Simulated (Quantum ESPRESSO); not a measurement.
# AlAs (F-43m): phonons by level of theory

How much do the vibrations of AlAs (F-43m) move from one level of theory to another?

Method: DFT LDA, scalar-relativistic, plane waves, PseudoDojo norm-conserving pseudopotentials, in Quantum ESPRESSO 7.5.

**1. The structure**

The structure is cubic, space group F-43m (No. 216). The conventional cell has a = 5.661 Å, b = 5.661 Å, c = 5.661 Å, α = 90.00°, β = 90.00°, γ = 90.00°. Nearest to Al lie 4 As at 2.45 Å. Nearest to As lie 4 Al at 2.45 Å. Farther neighbours are not listed.

**2. A first look**

A cheap run with smearing and empty bands tells whether the crystal has a gap, which decides between fixed occupations and smearing later on.

The input, probe.in:

```
&CONTROL
  calculation = 'scf'
  prefix      = 'x'
  outdir      = './tmp'
  pseudo_dir  = './pseudo'
  tprnfor     = .true.
  tstress     = .true.
  verbosity   = 'high'
/
&SYSTEM
  ibrav       = 0
  nat         = 2
  ntyp        = 2
  ecutwfc     = 80.0
  occupations = 'smearing'
  smearing    = 'gaussian'
  degauss     = 0.01
/
&ELECTRONS
  conv_thr         = 1.0d-07
  mixing_beta      = 0.7
  electron_maxstep = 100
/
ATOMIC_SPECIES
 Al     26.9815  Al.upf
 As     74.9216  As.upf
CELL_PARAMETERS angstrom
    -2.830400000    0.000000000    2.830400000
     0.000000000    2.830400000    2.830400000
    -2.830400000    2.830400000    0.000000000
ATOMIC_POSITIONS crystal
 Al     0.000000000   0.000000000   0.000000000
 As     0.250000000   0.250000000   0.250000000
K_POINTS automatic
 6 6 6 0 0 0
```

On the command line:

```sh
$ OMP_NUM_THREADS=1 mpirun -n 4 pw.x -nk 4 -in probe.in > probe.out
```

What it wrote:

```text
[banners, grids, parts of the stress and lines that vanish by symmetry left out]
Program PWSCF v.7.5
     Message from routine setup:
     using ibrav=0 with symmetry is DISCOURAGED, use correct ibrav instead
[...]
kinetic-energy cutoff     =      80.0000  Ry
     charge density cutoff     =     320.0000  Ry
     scf convergence threshold =      1.0E-07
[...]
Exchange-correlation= SLA  PW   NOGX NOGC
                           (   1   4   0   0   0   0   0)
[...]
24 Sym. Ops. (no inversion) found
[...]
(     0          1          0      )
                  (     0          0          1      )
[...]
(  0.0000000  1.0000000  0.0000000 )
                  ( -0.0000000 -0.0000000  1.0000000 )
[...]
(     1          0         -1      )
                  (     0          0         -1      )
[...]
(  0.0000000  1.0000000  0.0000000 )
[...]
(    -1          0          1      )
                  (    -1          0          0      )
[...]
( -0.0000000 -0.0000000  1.0000000 )
                  (  0.0000000 -1.0000000 -0.0000000 )
[...]
number of k points=    16  Gaussian smearing, width (Ry)=  0.0100
[...]
End of self-consistent calculation
[...]
the Fermi energy is     6.8684 ev
!    total energy              =    -216.74324414 Ry
[...]
convergence has been achieved in   6 iterations
[...]
atom    1 type  1   force =    -0.00000000   -0.00000000    0.00000000
     atom    2 type  2   force =    -0.00000000    0.00000000   -0.00000000
[...]
Total force =     0.000000     Total SCF correction =     0.000000
[...]
total   stress  (Ry/bohr**3)                   (kbar)     P=      -15.22
[...]
XML data file, charge density, pseudopotentials, collected wavefunctions

   JOB DONE.
```

It took 6.1 s on 4 MPI ranks of Arm Neoverse N1, shared host; 24 s of CPU time.

Numbers from this step:

```
volume per atom   : 22.67 Å³
pressure          : -1.522 GPa
gap on the k-mesh : 1.349 eV
```

A gap of 1.3 eV opens on this mesh, so the crystal is taken as an insulator; the start stands at -1.5 GPa.

**3. Relaxation**

The relaxation runs at a cutoff a fifth above that of the response, since stress converges more slowly with the basis than frequencies do. Forces and stress are brought to rest with tight thresholds.

The input, relax.in:

```
&CONTROL
  calculation   = 'vc-relax'
  prefix        = 'x'
  outdir        = './tmp'
  pseudo_dir    = './pseudo'
  tprnfor       = .true.
  tstress       = .true.
  forc_conv_thr = 2.0d-05
  etot_conv_thr = 1.0d-07
  nstep         = 40
/
&SYSTEM
  ibrav       = 0
  nat         = 2
  ntyp        = 2
  ecutwfc     = 96
  occupations = 'fixed'
  nbnd        = 11
/
&ELECTRONS
  conv_thr         = 1.0d-11
  mixing_beta      = 0.7
  electron_maxstep = 100
/
&IONS
/
&CELL
  press_conv_thr = 0.2
/
ATOMIC_SPECIES
 Al     26.9815  Al.upf
 As     74.9216  As.upf
CELL_PARAMETERS angstrom
    -2.830400000    0.000000000    2.830400000
     0.000000000    2.830400000    2.830400000
    -2.830400000    2.830400000    0.000000000
ATOMIC_POSITIONS crystal
 Al     0.000000000   0.000000000   0.000000000
 As     0.250000000   0.250000000   0.250000000
K_POINTS automatic
 10 10 10 0 0 0
```

On the command line:

```sh
$ OMP_NUM_THREADS=1 mpirun -n 4 pw.x -nk 4 -in relax.in > relax.out
```

What it wrote:

```text
[banners, grids, parts of the stress and lines that vanish by symmetry left out]
[banner, memory and clock lines left out]
Program PWSCF v.7.5

[...]
kinetic-energy cutoff     =      96.0000  Ry
     charge density cutoff     =     384.0000  Ry
     scf convergence threshold =      1.0E-11
[...]
energy convergence thresh.=      1.0E-07
     force convergence thresh. =      2.0E-05
     press convergence thresh. =      2.0E-01
     Exchange-correlation= SLA  PW   NOGX NOGC
                           (   1   4   0   0   0   0   0)
[...]
24 Sym. Ops. (no inversion) found
[...]
number of k points=    47
[...]
End of self-consistent calculation
[...]
highest occupied, lowest unoccupied level (ev):     6.2466    7.6012
!    total energy              =    -216.74432939 Ry
[...]
convergence has been achieved in  10 iterations
[...]
atom    1 type  1   force =    -0.00000000    0.00000000   -0.00000000
     atom    2 type  2   force =     0.00000000   -0.00000000    0.00000000
     Total force =     0.000000     Total SCF correction =     0.000000
[...]
total   stress  (Ry/bohr**3)                   (kbar)     P=      -14.10
[...]
number of bfgs steps    =   0
[...]
CELL_PARAMETERS (angstrom)
[...]
ATOMIC_POSITIONS (crystal)
Al              -0.0000000000        0.0000000000        0.0000000000
As               0.2500000000        0.2500000000        0.2500000000
[...]
New effective cutoffs (rho, wfc):  385.47   96.45
[...]
End of self-consistent calculation
[...]
highest occupied, lowest unoccupied level (ev):     6.3259    7.6688
!    total energy              =    -216.74450212 Ry
[...]
convergence has been achieved in   5 iterations
[...]
atom    1 type  1   force =    -0.00000000   -0.00000000   -0.00000000
     atom    2 type  2   force =     0.00000000    0.00000000    0.00000000
     Total force =     0.000000     Total SCF correction =     0.000000
[...]
total   stress  (Ry/bohr**3)                   (kbar)     P=       -9.03
[...]
number of bfgs steps    =   1
[...]
CELL_PARAMETERS (angstrom)
[...]
ATOMIC_POSITIONS (crystal)
Al               0.0000000000       -0.0000000000        0.0000000000
As               0.2500000000        0.2500000000        0.2500000000
[...]
New effective cutoffs (rho, wfc):  388.27   97.15
[...]
End of self-consistent calculation
[...]
highest occupied, lowest unoccupied level (ev):     6.4464    7.7714
!    total energy              =    -216.74461563 Ry
[...]
convergence has been achieved in   7 iterations
[...]
atom    1 type  1   force =     0.00000000   -0.00000000   -0.00000000
     atom    2 type  2   force =    -0.00000000   -0.00000000   -0.00000000
     Total force =     0.000000     Total SCF correction =     0.000000
[...]
total   stress  (Ry/bohr**3)                   (kbar)     P=       -1.10
[...]
number of bfgs steps    =   2
[...]
CELL_PARAMETERS (angstrom)
[...]
ATOMIC_POSITIONS (crystal)
[...]
New effective cutoffs (rho, wfc):  388.65   97.25
[...]
End of self-consistent calculation
[...]
highest occupied, lowest unoccupied level (ev):     6.4631    7.7856
!    total energy              =    -216.74461728 Ry
[...]
convergence has been achieved in   7 iterations
[...]
atom    1 type  1   force =    -0.00000000    0.00000000   -0.00000000
     atom    2 type  2   force =    -0.00000000    0.00000000   -0.00000000
     Total force =     0.000000     Total SCF correction =     0.000000
[...]
total   stress  (Ry/bohr**3)                   (kbar)     P=        0.02
[...]
number of bfgs steps    =   3
[...]
small trust_radius: resetting bfgs history
[...]
CELL_PARAMETERS (angstrom)
[...]
ATOMIC_POSITIONS (crystal)
[...]
New effective cutoffs (rho, wfc):  388.65   97.25
[...]
End of self-consistent calculation
[...]
highest occupied, lowest unoccupied level (ev):     6.4630    7.7855
!    total energy              =    -216.74461728 Ry
[...]
convergence has been achieved in   3 iterations
[...]
atom    1 type  1   force =    -0.00000000    0.00000000   -0.00000000
     atom    2 type  2   force =    -0.00000000   -0.00000000    0.00000000
     Total force =     0.000000     Total SCF correction =     0.000000
[...]
total   stress  (Ry/bohr**3)                   (kbar)     P=        0.01
[...]
bfgs converged in   5 scf cycles and   4 bfgs steps
[...]
End of BFGS Geometry Optimization
     Final enthalpy           =    -216.7446172784 Ry
     File ./tmp/x.bfgs deleted, as requested
[...]
CELL_PARAMETERS (angstrom)
[...]
ATOMIC_POSITIONS (crystal)
Al              -0.0000000000       -0.0000000000        0.0000000000
As               0.2500000000        0.2500000000        0.2500000000
[...]
Final scf calculation at the relaxed structure.
[...]
kinetic-energy cutoff     =      96.0000  Ry
     charge density cutoff     =     384.0000  Ry
     scf convergence threshold =      1.0E-13
[...]
press convergence thresh. =      2.0E-01
     Exchange-correlation= SLA  PW   NOGX NOGC
                           (   1   4   0   0   0   0   0)
[...]
24 Sym. Ops. (no inversion) found
[...]
number of k points=    47
[...]
c_bands:  1 eigenvalues not converged
     c_bands:  1 eigenvalues not converged
[...]
End of self-consistent calculation
[...]
highest occupied, lowest unoccupied level (ev):     6.4630    7.7855
!    total energy              =    -216.74461236 Ry
[...]
convergence has been achieved in  12 iterations
[...]
atom    1 type  1   force =     0.00000000    0.00000000    0.00000000
     atom    2 type  2   force =    -0.00000000   -0.00000000   -0.00000000
     Total force =     0.000000     Total SCF correction =     0.000000
[...]
total   stress  (Ry/bohr**3)                   (kbar)     P=       -0.00
[...]
XML data file, charge density, pseudopotentials, collected wavefunctions
```

Run time: 87 s. Hardware: 4 MPI ranks; 5.8 min of CPU time.

Relaxation path:

```tsv
step	energy less that of the first step (eV)	largest force (eV/Å)	pressure (GPa)	volume (Å³)
1	0.0000	0.0000	-1.41	45.35
2	-0.0024	0.0000	-0.90	45.02
3	-0.0039	0.0000	-0.11	44.54
4	-0.0039	0.0000	0.00	44.47
5	-0.0039	0.0000	0.00	44.47
6	-0.0039	0.0000	0.00	44.47
```

```tsv
conventional cell, symmetrised	before	after	change
a (Å)	5.661	5.624	-0.6 %
b (Å)	5.661	5.624	-0.6 %
c (Å)	5.661	5.624	-0.6 %
volume (Å³/atom)	22.67	22.24	-1.9 %
```

The relaxed structure:

```
Al As
1.0
    -2.81205    0.00000    2.81205
     0.00000    2.81205    2.81205
    -2.81205    2.81205    0.00000
Al As
1 1
Cartesian
  0.0000 0.0000 0.0000
  -1.4060 1.4060 1.4060
```

The last row of the table of steps is pw.x's closing run on a basis chosen anew for the final cell, so its energy can jump.

Read from the output:

```
volume per atom   : 22.24 Å³
pressure          : 0 GPa
gap on the k-mesh : 1.322 eV
```

The volume changes by -1.9 % from the cell with which this run began.

**4. Ground state**

Perturbation theory inherits every error of the wavefunctions, so the threshold is set near the limit of the arithmetic. With a gap, occupations are fixed, which also allows the response to an electric field.

The input, scf.in:

```
&CONTROL
  calculation = 'scf'
  prefix      = 'x'
  outdir      = './tmp'
  pseudo_dir  = './pseudo'
  tprnfor     = .true.
  tstress     = .true.
/
&SYSTEM
  ibrav       = 0
  nat         = 2
  ntyp        = 2
  ecutwfc     = 80.0
  occupations = 'fixed'
  nbnd        = 11
/
&ELECTRONS
  conv_thr         = 1.0d-12
  mixing_beta      = 0.7
  electron_maxstep = 100
/
ATOMIC_SPECIES
 Al     26.9815  Al.upf
 As     74.9216  As.upf
CELL_PARAMETERS angstrom
    -2.812054437    0.000000000    2.812054437
     0.000000000    2.812054437    2.812054437
    -2.812054437    2.812054437    0.000000000
ATOMIC_POSITIONS crystal
 Al     0.000000000   0.000000000   0.000000000
 As     0.250000000   0.250000000   0.250000000
K_POINTS automatic
 12 12 12 0 0 0
```

On the command line:

```sh
$ OMP_NUM_THREADS=1 mpirun -n 4 pw.x -nk 4 -in scf.in > scf.out
```

What it wrote:

```text
[banners, grids, parts of the stress and lines that vanish by symmetry left out]
[banner, memory and clock lines left out]
Program PWSCF v.7.5

[...]
kinetic-energy cutoff     =      80.0000  Ry
     charge density cutoff     =     320.0000  Ry
     scf convergence threshold =      1.0E-12
[...]
Exchange-correlation= SLA  PW   NOGX NOGC
                           (   1   4   0   0   0   0   0)
[...]
24 Sym. Ops. (no inversion) found
[...]
number of k points=    72
[...]
End of self-consistent calculation
[...]
highest occupied, lowest unoccupied level (ev):     6.4629    7.7857
!    total energy              =    -216.74449647 Ry
[...]
convergence has been achieved in  11 iterations
[...]
atom    1 type  1   force =    -0.00000000   -0.00000000    0.00000000
     atom    2 type  2   force =    -0.00000000    0.00000000   -0.00000000
     Total force =     0.000000     Total SCF correction =     0.000000
[...]
total   stress  (Ry/bohr**3)                   (kbar)     P=       -1.19
[...]
XML data file, charge density, pseudopotentials, collected wavefunctions
```

It took 32 s on 4 MPI ranks.

This step gave:

- pressure: -0.119 GPa
- gap on the k-mesh: 1.323 eV

The cell stands at -0.12 GPa, close enough for phonons.

[end of part 1 of 6]

[Host names and launcher messages were left out of these logs when they were recorded.]

[Logs are printed without paths, hosts, clocks, repeated set-up lines and the standing remarks that a program may print on its own settings, such as how far it seeks lower states.]

[Hosts, paths, dates, database ids (printed as entryN), source tags and the programs' standing remarks are cut or masked in the printed files.]
